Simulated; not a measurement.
## Sb2Te2O (model structure): optical spectrum from first principles

Aim: the dielectric function of Sb2Te2O (model structure), and the optical constants that follow from it. The structure is a model built here, which may or may not match a known phase. It was built so: All Bi replaced by Sb and S replaced by O in the R-3m structure of Bi2Te2S.

Program: an electronic-structure code. Level of theory: DFT, PBE, plane-wave PAW, default files, scalar-relativistic, independent-particle optical response without local fields. Results are calculated unless marked as measured.

**1. Starting point**

Symmetry: R-3m, No. 166, trigonal system. The conventional cell has a = 3.998 Å, b = 3.998 Å, c = 27.792 Å, α = 90.00°, β = 90.00°, γ = 120.00°. Nearest to Te lie 3 Sb at 2.89 Å. Sb has 3 O at 2.83 Å and 3 Te at 2.89 Å nearest. Nearest to O lie 6 Sb at 2.83 Å. All Bi replaced by Sb and S replaced by O in the R-3m structure of Bi2Te2S. Farther neighbours and most contacts between anions are not listed.

**2. Relaxation**

Spectra hang on bond lengths, so the cell is first brought to its minimum.

This step: DFT, PBE, plane-wave PAW, default files, scalar-relativistic, relaxation.

input.yaml reads:

```yaml
crystal:
  lattice:
    - [1.99883458, 1.15402768, 9.26405195]
    - [-1.99883458, 1.15402768, 9.26405195]
    - [0.0, -2.30805537, 9.26405195]
  atoms:
    - { symbol: Te, position: [0.788, 0.788, 0.788] }
    - { symbol: Te, position: [0.212, 0.212, 0.212] }
    - { symbol: Sb, position: [0.392, 0.392, 0.392] }
    - { symbol: Sb, position: [0.608, 0.608, 0.608] }
    - { symbol: O, position: [0.0, 0.0, 0.0] }
kpoints:
  mp_grid: { grid: [7, 7, 7] }
scf:
  occupations: { method: fermi_dirac, width: 0.05 }
hamiltonian:
  xc: pbe
  pseudopotentials: { kind: paw }
output:
  forces: true
  stress: true
relax:
  f_tol: 0.02
  max_steps: 50
  cell: {}
```

Run with:

```bash
dft run input.yaml --threads 2 --pin off --max-ram 5120MiB --backend cpu --events-out ev --progress --plain --runs-dir out
```

Numbers of over 12 decimals in the logs are rounded to 6 here.

The log of the run:

```text
basis.fft_grid_basis auto: the FFT boxes are laid along the combinations [[1, 0, -1], [0, 1, -1], [0, 0, 1]] of the cell's own vectors, 3.998, 3.998 and 9.547 Å long. The dense box has 27×27×64 points. Along the cell's own vectors, as sized, it would have 64×64×64, 5.62 times as many. Of the 12 symmetry operations that the crystal satisfies within crystal.symmetry.tolerance (time reversal apart; of a slab, those that [...]
Engine: dft, aarch64-unknown-linux-gnu
Pseudopotentials: kind: paw
Pseudopotential: Te, paw, valence charge 16, recommended cutoff 420 eV (normal), Te.paw
Pseudopotential: Sb, paw, valence charge 15, recommended cutoff 420 eV (normal), Sb.paw
Pseudopotential: O, paw, valence charge 6, recommended cutoff 420 eV (normal), O.paw
Functional definition: PBE
  parameter kappa = 0.804
  parameter beta = 0.066725
  exchange = pbe_x(kappa = kappa, mu = beta*pi^2/3)
  correlation = pbe_c(beta = beta)
Crystal: 5 atoms, lattice volume = 128.217 Å³
Basis set: ecut = 420 eV, 2509 PW (Γ), FFT grids on a1−a3, a2−a3, a3, exchange–correlation on 54×54×128 points (8 copies of the dense FFT grid, shifted against one another)
Bands: 41, of which v1, the nominal top of the filled ones, is band 34 counted from 1 (33 counted from 0)
Symmetry: 12 space group operations
Space group: R-3m (ITA 166), of the structure as read, at distance tolerance 5.0e-5 Å
k-points: 44 of 343
Non-local potential: Te, projectors of the file, l = 0: 2, l = 1: 2, l = 2: 2, l = 3: 2
Non-local potential: Sb, projectors of the file, l = 0: 2, l = 1: 2, l = 2: 2, l = 3: 2
Non-local potential: O, projectors of the file, l = 0: 2, l = 1: 2, l = 2: 1
PAW form: soft (Blöchl's): semilocal exchange-correlation on the pseudo side does not see the compensation charge
PAW one-centre angular grid: Te, 590 points (default); XC on 64 Gauss nodes
PAW one-centre angular grid: Sb, 590 points (default); XC on 64 Gauss nodes
PAW one-centre angular grid: O, 110 points (default); XC on 64 Gauss nodes
Initial density: superposition of atomic densities (neutral atoms: chi_scale 0, normalization atom), corrected by the library's trained network
Initial wavefunctions: pseudopotential atomic-orbital guess
Functional: x = pbe(κ = 0.804, μ = 0.219515), c = pbe(β = 0.066725)
SCF iter   1: F=—  HF=-27494.502253 eV  |F-HF|=—  |Δ(HF+E_count)|=         —  Δρ=2.05e-3  dr2=9.06e-3  ethr=1.77e-3  ⟨swp⟩=9.4  Hψ=8058  notcnv=0
preconditioner: auto → Resta (q_TF=auto, 2.455 Å⁻¹)  ε∞=5.0  [insulator: Δε(μ)=0.249 eV  Ē_g=8.646 eV  σ=0.050 eV  W_gap=0.84  n_scr=36 (ndim 8)  ℏωp=17.4 eV  f_vac=0.003  D(μ)=0.14/eV (n_scr^D=0)  ε∞_Penn≈5.0]
SCF iter   2: F=—  HF=-27494.499067 eV  |F-HF|=—  |Δ(HF+E_count)|=   3.19e-3  Δρ=1.05e-3  dr2=2.08e-3  ethr=1.33e-5  ⟨swp⟩=2.1  Hψ=3319  notcnv=0  defer=5
SCF iter   3: F=—  HF=-27494.499174 eV  |F-HF|=—  |Δ(HF+E_count)|=   1.07e-4  Δρ=3.24e-4  dr2=1.97e-4  ethr=3.05e-6  ⟨swp⟩=2.1  Hψ=2239  notcnv=0  defer=5
SCF iter   4: F=—  HF=-27494.499207 eV  |F-HF|=—  |Δ(HF+E_count)|=   3.30e-5  Δρ=1.12e-4  dr2=2.09e-5  ethr=2.90e-7  ⟨swp⟩=2.0  Hψ=2280  notcnv=0  defer=5
SCF iter   5: F=—  HF=-27494.499211 eV  |F-HF|=—  |Δ(HF+E_count)|=   3.69e-6  Δρ=2.58e-5  dr2=9.10e-7  ethr=3.08e-8  ⟨swp⟩=2.0  Hψ=2815  notcnv=0  defer=5
SCF iter   6: F=-27494.499212 eV  HF=-27494.499212 eV  |F-HF|=2.06e-8  |Δ(HF+E_count)|=   9.40e-7  Δρ=6.28e-6  dr2=6.11e-8  ethr=1.47e-10  ⟨swp⟩=5.2  Hψ=6898  notcnv=0
SCF 1 converged in 6 iterations: F = -27494.499212 eV  dr2 = 6.11e-8
  greatest PAW one-centre occupation: 0.998 electrons in one spin orbital (limit 2), on the Te atom at site 1 (counted from 0), in its partial waves of l = 2
relax step   1: F+E_penalty+E_count = -27494.49921157 eV  Δ(F+E_penalty+E_count) = +0.000e0 eV  max|allowed force component| = 2.046e0 eV/Å  Δτ_max = 0.0000 Å  P = +1.747 GPa  Ω = 128.217 Å³  (6 SCF iters, dr2 threshold 1.00e-7 eV, accepted)
Crystal: 5 atoms, lattice volume = 128.956 Å³
Basis set: ecut = 420 eV, 2533 PW (Γ), FFT grids on a1−a3, a2−a3, a3, exchange–correlation on 54×54×128 points (8 copies of the dense FFT grid, shifted against one another)
Initial density: handed on by an earlier stage of this run
Initial wavefunctions: those handed on with the density
iter 1 solved again at ethr=2.91e-4 eV; its pass at ethr=3.10e-3 eV (dr2=1.98e-1 eV) is discarded
SCF iter   1: F=—  HF=-27494.961340 eV  |F-HF|=—  |Δ(HF+E_count)|=         —  Δρ=7.70e-3  dr2=1.97e-1  ethr=2.91e-4  ⟨swp⟩=1.4  Hψ=9135  notcnv=0
preconditioner: auto → Resta (q_TF=auto, 2.452 Å⁻¹)  ε∞=5.1  [insulator: Δε(μ)=0.280 eV  Ē_g=8.554 eV  σ=0.050 eV  W_gap=0.87  n_scr=36 (ndim 8)  ℏωp=17.3 eV  f_vac=0.005  D(μ)=0.12/eV (n_scr^D=0)  ε∞_Penn≈5.1]
SCF iter   2: F=—  HF=-27494.945918 eV  |F-HF|=—  |Δ(HF+E_count)|=   1.54e-2  Δρ=4.27e-3  dr2=4.91e-2  ethr=2.89e-4  ⟨swp⟩=2.1  Hψ=2084  notcnv=0
SCF iter   3: F=—  HF=-27494.940744 eV  |F-HF|=—  |Δ(HF+E_count)|=   5.17e-3  Δρ=8.01e-4  dr2=1.25e-3  ethr=7.22e-5  ⟨swp⟩=2.0  Hψ=2219  notcnv=0
SCF iter   4: F=—  HF=-27494.941040 eV  |F-HF|=—  |Δ(HF+E_count)|=   2.96e-4  Δρ=2.43e-4  dr2=1.17e-4  ethr=1.83e-6  ⟨swp⟩=2.0  Hψ=2467  notcnv=0
SCF iter   5: F=—  HF=-27494.941021 eV  |F-HF|=—  |Δ(HF+E_count)|=   1.86e-5  Δρ=7.08e-5  dr2=6.77e-6  ethr=1.72e-7  ⟨swp⟩=2.0  Hψ=2782  notcnv=0
SCF iter   6: F=-27494.941025 eV  HF=-27494.941025 eV  |F-HF|=1.16e-7  |Δ(HF+E_count)|=   3.87e-6  Δρ=1.28e-5  dr2=3.14e-7  ethr=7.35e-10  ⟨swp⟩=4.0  Hψ=7341  notcnv=0
SCF 2 converged in 6 iterations: F = -27494.941025 eV  dr2 = 3.14e-7
relax step   2: F+E_penalty+E_count = -27494.94102527 eV  Δ(F+E_penalty+E_count) = -4.418e-1 eV  max|allowed force component| = 9.531e-1 eV/Å  Δτ_max = 0.1949 Å  P = -1.307 GPa  Ω = 128.956 Å³  energy of the carried Pulay correction = -5.894e-4 eV  (6 SCF iters, dr2 threshold 5.00e-7 eV, accepted)
Crystal: 5 atoms, lattice volume = 129.509 Å³
Basis set: ecut = 420 eV, 2519 PW (Γ), FFT grids on a1−a3, a2−a3, a3, exchange–correlation on 54×54×128 points (8 copies of the dense FFT grid, shifted against one another)
iter 1 solved again at ethr=8.30e-4 eV; its pass at ethr=3.10e-3 eV (dr2=5.65e-1 eV) is discarded
SCF iter   1: F=—  HF=-27495.198394 eV  |F-HF|=—  |Δ(HF+E_count)|=         —  Δρ=1.09e-2  dr2=5.67e-1  ethr=8.30e-4  ⟨swp⟩=1.0  Hψ=10647  notcnv=0
preconditioner: auto → Resta (q_TF=auto, 2.451 Å⁻¹)  ε∞=4.9  [insulator: Δε(μ)=0.434 eV  Ē_g=8.732 eV  σ=0.050 eV  W_gap=0.57  n_scr=36 (ndim 8)  ℏωp=17.3 eV  f_vac=0.013  D(μ)=0.09/eV (n_scr^D=0)  ε∞_Penn≈4.9]
[...]
SCF iter   8: F=-27495.147293 eV  HF=-27495.147293 eV  |F-HF|=3.64e-8  |Δ(HF+E_count)|=   1.06e-6  Δρ=1.04e-5  dr2=2.84e-7  ethr=7.35e-10  ⟨swp⟩=3.3  Hψ=7095  notcnv=0
SCF 3 converged in 8 iterations: F = -27495.147293 eV  dr2 = 2.84e-7
relax step   3: F+E_penalty+E_count = -27495.14729345 eV  Δ(F+E_penalty+E_count) = -2.063e-1 eV  max|allowed force component| = 2.365e-1 eV/Å  Δτ_max = 0.1723 Å  P = -0.432 GPa  Ω = 129.509 Å³  energy of the carried Pulay correction = -1.029e-3 eV  (8 SCF iters, dr2 threshold 5.00e-7 eV, accepted)
[... from here on, the SCF cycles and remarks between the steps are left out ...]
relax step   4: F+E_penalty+E_count = -27495.18985246 eV  Δ(F+E_penalty+E_count) = -4.256e-2 eV  max|allowed force component| = 2.017e-1 eV/Å  Δτ_max = 0.0436 Å  P = +0.068 GPa  Ω = 129.664 Å³  energy of the carried Pulay correction = -1.151e-3 eV  (7 SCF iters, dr2 threshold 5.00e-7 eV, accepted)
relax step   5: F+E_penalty+E_count = -27495.23007223 eV  Δ(F+E_penalty+E_count) = -4.022e-2 eV  max|allowed force component| = 5.657e-2 eV/Å  Δτ_max = 0.1012 Å  P = +0.527 GPa  Ω = 132.650 Å³  energy of the carried Pulay correction = -3.486e-3 eV  (7 SCF iters, dr2 threshold 5.00e-7 eV, accepted)
relax step   6: F+E_penalty+E_count = -27495.23583646 eV  Δ(F+E_penalty+E_count) = -5.764e-3 eV  max|allowed force component| = 1.900e-2 eV/Å  Δτ_max = 0.0456 Å  P = +0.180 GPa  Ω = 135.023 Å³  energy of the carried Pulay correction = -5.304e-3 eV  (7 SCF iters, dr2 threshold 5.00e-7 eV, accepted)
relax step   7: F+E_penalty+E_count = -27495.23664918 eV  Δ(F+E_penalty+E_count) = -8.127e-4 eV  max|allowed force component| = 3.800e-3 eV/Å  Δτ_max = 0.0378 Å  P = +0.015 GPa  Ω = 136.806 Å³  energy of the carried Pulay correction = -6.648e-3 eV  (7 SCF iters, dr2 threshold 9.84e-8 eV, accepted)
relax step   8: F+E_penalty+E_count = -27495.23644187 eV  Δ(F+E_penalty+E_count) = +2.073e-4 eV  max|allowed force component| = 2.057e-3 eV/Å  Δτ_max = 0.0109 Å  P = +0.014 GPa  Ω = 137.256 Å³  energy of the carried Pulay correction = -6.985e-3 eV  (10 SCF iters, accepted)
relax step   9: F+E_penalty+E_count = -27495.24652004 eV  Δ(F+E_penalty+E_count) = -1.008e-2 eV  max|allowed force component| = 1.933e-3 eV/Å  Δτ_max = 0.0000 Å  P = +0.103 GPa  Ω = 137.256 Å³  stress off target by 1.80e-1 GPa  SCF on the basis re-selected at this cell (its energy is not comparable with the rows above)  (8 SCF iters)
relax step  10: F+E_penalty+E_count = -27495.24568709 eV  Δ(F+E_penalty+E_count) = +8.330e-4 eV  max|allowed force component| = 7.658e-2 eV/Å  Δτ_max = 0.0145 Å  P = -0.182 GPa  Ω = 138.574 Å³  energy of the carried Pulay correction = -9.809e-4 eV  (7 SCF iters, dr2 threshold 8.07e-8 eV, accepted)
relax step  11: F+E_penalty+E_count = -27495.24593912 eV  Δ(F+E_penalty+E_count) = -2.520e-4 eV  max|allowed force component| = 2.458e-2 eV/Å  Δτ_max = 0.0256 Å  P = -0.011 GPa  Ω = 139.379 Å³  energy of the carried Pulay correction = -1.595e-3 eV  (6 SCF iters, dr2 threshold 3.67e-7 eV, accepted)
relax step  12: F+E_penalty+E_count = -27495.24595555 eV  Δ(F+E_penalty+E_count) = -1.644e-5 eV  max|allowed force component| = 1.827e-2 eV/Å  Δτ_max = 0.0063 Å  P = +0.051 GPa  Ω = 139.335 Å³  energy of the carried Pulay correction = -1.563e-3 eV  (6 SCF iters, dr2 threshold 3.78e-8 eV, rejected (line search))
relax step  13: F+E_penalty+E_count = -27495.24601910 eV  Δ(F+E_penalty+E_count) = -7.998e-5 eV  max|allowed force component| = 2.585e-4 eV/Å  Δτ_max = 0.0026 Å  P = +0.001 GPa  Ω = 139.351 Å³  energy of the carried Pulay correction = -1.574e-3 eV  (8 SCF iters, accepted)
iter 1 solved again at ethr=4.98e-7 eV; its pass at ethr=3.10e-3 eV (dr2=3.39e-4 eV) is discarded
SCF iter   1: F=—  HF=-27495.247098 eV  |F-HF|=—  |Δ(HF+E_count)|=         —  Δρ=1.51e-4  dr2=1.77e-6  ethr=4.98e-7  ⟨swp⟩=3.1  Hψ=11935  notcnv=0
preconditioner: auto → Resta (q_TF=auto, 2.421 Å⁻¹)  ε∞=4.6  [insulator: Δε(μ)=0.588 eV  Ē_g=8.722 eV  σ=0.050 eV  W_gap=0.99  n_scr=36 (ndim 8)  ℏωp=16.6 eV  f_vac=0.077  D(μ)=0.00/eV (n_scr^D=0)  ε∞_Penn≈4.6]
SCF iter   2: F=—  HF=-27495.247557 eV  |F-HF|=—  |Δ(HF+E_count)|=   4.59e-4  Δρ=7.87e-5  dr2=2.10e-6  ethr=2.60e-9  ⟨swp⟩=2.4  Hψ=3045  notcnv=0
SCF iter   3: F=—  HF=-27495.247660 eV  |F-HF|=—  |Δ(HF+E_count)|=   1.02e-4  Δρ=4.87e-5  dr2=7.78e-7  ethr=2.60e-9  ⟨swp⟩=2.0  Hψ=2401  notcnv=0
SCF iter   4: F=—  HF=-27495.247714 eV  |F-HF|=—  |Δ(HF+E_count)|=   5.48e-5  Δρ=4.92e-6  dr2=9.09e-9  ethr=1.14e-9  ⟨swp⟩=2.0  Hψ=2400  notcnv=0
SCF iter   5: F=—  HF=-27495.247715 eV  |F-HF|=—  |Δ(HF+E_count)|=   4.90e-7  Δρ=8.31e-7  dr2=6.10e-10  ethr=1.34e-11  ⟨swp⟩=2.0  Hψ=2418  notcnv=0
SCF iter   6: F=—  HF=-27495.247715 eV  |F-HF|=—  |Δ(HF+E_count)|=   2.19e-9  Δρ=2.07e-7  dr2=1.07e-10  ethr=1.00e-12  ⟨swp⟩=2.0  Hψ=2423  notcnv=0
SCF iter   7: F=-27495.247715 eV  HF=-27495.247715 eV  |F-HF|=3.27e-11  |Δ(HF+E_count)|=  2.95e-10  Δρ=1.22e-7  dr2=2.91e-11  ethr=1.00e-12  ⟨swp⟩=5.0  Hψ=5911  notcnv=0
SCF 14 converged in 7 iterations: F = -27495.247715 eV  dr2 = 2.91e-11
relax step  14: F+E_penalty+E_count = -27495.24771491 eV  Δ(F+E_penalty+E_count) = -1.696e-3 eV  max|allowed force component| = 2.627e-4 eV/Å  Δτ_max = 0.0000 Å  P = +0.007 GPa  Ω = 139.351 Å³  stress off target by 2.24e-2 GPa  SCF on the basis re-selected at this cell (its energy is not comparable with the rows above)  (7 SCF iters)
basis re-selected at this cell: Δ(F+E_penalty+E_count) = -1.696e-3 eV, ΔP = +0.007 GPa vs the last step (what re-selecting the basis moved, of the pressure what is left beyond the Pulay correction that the steps carried, after the strain that the cell walked since its last selection, with what the two solves' SCF thresholds leave and, on support functions, any second-order correction that the steps lacked; it is no m [...]
SCF converged after 7 iterations
Free energy (F): -27495.247715 eV
Harris-Foulkes:  -27495.247715 eV  (|F-HF|=3.27e-11)
Internal energy: -27495.247672 eV  (E = F + TS)
E sigma→0 (E₀):  -27495.247694 eV
Entropy (-TS):   -0.000042 eV (-0.008 meV/atom)
Fermi energy:    8.666488 eV
--- Per-component energies (eV) ---
  E_band       = -902.899410
  E_kinetic    = 943.988033
  E_local      = -7123.039397  (includes V_loc(G=0)·N_el)
  E_nonlocal   = 149.576949
  E_hartree    = 3698.366960
  E_xc         = -598.434891
  E_vxc        = -493.502440  (∫ρ·V_xc dr)
  E_paw        = -18628.720313  (= ΣΔE_a)
  E_vpaw       = -1776.658619  (= ΣTr[D̂ρ^β])
  E_aug_tail   = 0.001929  (compensation charges beyond the density's cutoff)
  E_ewald      = -5936.986942
  E_smearing   = -0.000042  (= −TS)
  E_closure    = -0.000000  (closes the sum)
  Σ components = -27495.247715   (vs F -27495.247715, Δ=0.00e0)
--- Forces (eV/Å), atoms counted from 1 ---
  atom   1  Te    -0.00000000    -0.00000000     0.00003421
  atom   2  Te     0.00000000     0.00000000    -0.00003421
  atom   3  Sb    -0.00000000     0.00000000    -0.00026268
  atom   4  Sb     0.00000000    -0.00000000     0.00026268
  atom   5  O      0.00000000     0.00000000     0.00000000
  max |Σ_I F_I| component: 5.42e-20 eV/Å
--- Stress (GPa, compression-positive) ---
       -0.000128       0.000000      -0.000000
        0.000000      -0.000128      -0.000000
       -0.000000      -0.000000       0.022445
  P = ⅓ Tr σ = 0.0074 GPa (0.074 kbar)
--- Relaxed structure (12 steps of the walk, 11 accepted, 2 SCFs on fresh bases) ---
  F+E_penalty+E_count = -27495.24771491 eV   max|allowed force component| = 2.627e-4 eV/Å   (the final SCF, on the basis selected at the relaxed cell)
  cell:  # Å, volume = 139.3507 Å³
    - [2.014772, 1.163229, 9.909847]
    - [-2.014772, 1.163229, 9.909847]
    - [0, -2.326458, 9.909847]
  atoms:
    - { symbol: Te, position: [0.770693, 0.770693, 0.770693] }
    - { symbol: Te, position: [0.229307, 0.229307, 0.229307] }
    - { symbol: Sb, position: [0.376518, 0.376518, 0.376518] }
    - { symbol: Sb, position: [0.623482, 0.623482, 0.623482] }
    - { symbol: O, position: [0, 0, 0] }
```

Wall time 83 s (2 threads of Arm Neoverse V1, shared host); peak memory 0.54 GiB.

Relaxation path:

```
step  energy less that of the first step (eV)  largest force component (eV/Å)  pressure (GPa)  volume (Å³)
   1                                   0.0000                          2.0462            1.75       128.22
   2                                  -0.4418                          0.9531           -1.31       128.96
   3                                  -0.6481                          0.2365           -0.43       129.51
   4                                  -0.6906                          0.2017            0.07       129.66
   5                                  -0.7309                          0.0566            0.53       132.65
   6                                  -0.7366                          0.0190            0.18       135.02
   7                                  -0.7374                          0.0038            0.02       136.81
   8                                  -0.7372                          0.0021            0.01       137.26
  9*                                  -0.7473                          0.0019            0.10       137.26
  10                                  -0.7465                          0.0766           -0.18       138.57
  11                                  -0.7467                          0.0246           -0.01       139.38
  12                                  -0.7467                          0.0183            0.05       139.33
  13                                  -0.7468                          0.0003            0.00       139.35
 14*                                  -0.7485                          0.0003            0.01       139.35
```

Relaxation steps marked * repeat the geometry before them on a plane-wave basis chosen anew for their cell, so energy and pressure can jump there. Relaxation step 12 was tried and not accepted.

The run keeps the 12 symmetry operations that it works with, so distortions that break them were not tested.

```
conventional cell, symmetrised  before   after  change
                         a (Å)   3.998   4.030  +0.8 %
                         b (Å)   3.998   4.030  +0.8 %
                         c (Å)  27.792  29.730  +7.0 %
              volume (Å³/atom)   25.64   27.87  +8.7 %
```

The atoms that moved most (Å, as changes of fractional coordinates times the final cell):

```
atom     dx     dy      dz  length
 Te2  0.000  0.000   0.515   0.515
 Te1  0.000  0.000  -0.515   0.515
 Sb4  0.000  0.000   0.460   0.460
 Sb3  0.000  0.000  -0.460   0.460
```

Final coordinates:

```xyz
5
Lattice="2.0148 1.1632 9.9098 -2.0148 1.1632 9.9098 0.0000 -2.3265 9.9098" Properties=species:S:1:pos:R:3 pbc="T T T"
Te    0.0000    0.0000   22.9124
Te    0.0000    0.0000    6.8172
Sb    0.0000    0.0000   11.1937
Sb    0.0000    0.0000   18.5358
O     0.0000    0.0000    0.0000
```

The relaxation ends with a largest force component of 2.6e-4 eV/Å and a pressure of 0.01 GPa.

(Part 1 of 3 ends here.)

[Logs are printed without paths, hosts, clocks, repeated set-up lines and the standing remarks that a program may print on its own settings, such as how far it seeks lower states.]

[Hosts, paths, dates, database ids (printed as entryN), source tags and the programs' standing remarks are cut or masked in the printed files.]
